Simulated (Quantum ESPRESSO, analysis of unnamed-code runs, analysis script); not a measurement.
Entries from a set of simulations; values are calculated unless marked as measured.

## V_O in Al2O3 (R-3c): levels at two cutoffs (Quantum ESPRESSO)

The cell holds 89 atoms: 36 Al and 53 O. Cell: a = 8.279 Å, b = 8.279 Å, c = 13.029 Å, α = 90.0°, β = 90.0°, γ = 120.0°. It derives from Al2O3 (space group R-3c). Nearest the centre at fractional (0.537, 0.435, 0.417): Al27 at 1.97 Å, Al35 at 1.97 Å, Al14 at 2.07 Å, Al5 at 2.08 Å, O63 at 2.47 Å, O38 at 2.47 Å, O49 at 2.59 Å, O50 at 2.60 Å. The cell carries charge +1.

* method: Quantum ESPRESSO plane-wave DFT, PBEsol, GBRV 1.5 PBEsol potentials; relaxation of all atoms of a defect supercell at fixed charge in a uniform background (and 2 further levels or steps)
* program: Quantum ESPRESSO 7.5 and analysis script
* settings of one run: k points one point (1/4, 1/4, 1/4), cutoff 544.228 eV, 217 bands, potential files Al: al_pbesol_v1.uspp.F.UPF, O: o_pbesol_v1.2.uspp.F.UPF, valence Al: 3.0, O: 6.0 e, potential kinds Al: us, O: us, pp set GBRV 1.5 PBEsol, ecut scale 0.9, cell from relaxed with Quantum ESPRESSO at this level in an earlier run
* cost: 6 runs, 57 min in all on 4 MPI ranks of Arm Neoverse V1, shared host (the runs of this entry)
* notes: The cell carries charge +1 in a uniform background. The program’s warnings: the system is metallic, specify occupations. Keep in mind: one k-point off the zone centre stands for the whole zone; periodic copies of the defect are only 8.3 Å apart; the host was not tested for a distortion of lower energy; PBEsol makes the gap too small and tends to spread out bound carriers.
* difference in the gap: 0.047 eV
* largest difference in a level: 0.009 eV
* largest difference in a formation energy: 0.028 eV

The corrected levels differ by at most 0.009 eV, at (+2/+1), the gaps by 0.047 eV and the formation energies by 0.028 eV. The cutoff of 27 Ry gives (+2/+1) at 2.46 and (+1/0) at 2.87 eV above the valence top, in a gap of 5.94 eV (charges 0 to +2 were run).

[Hosts, paths, dates, database ids (printed as entryN), source tags and the programs' standing remarks are cut or masked in the printed files.]
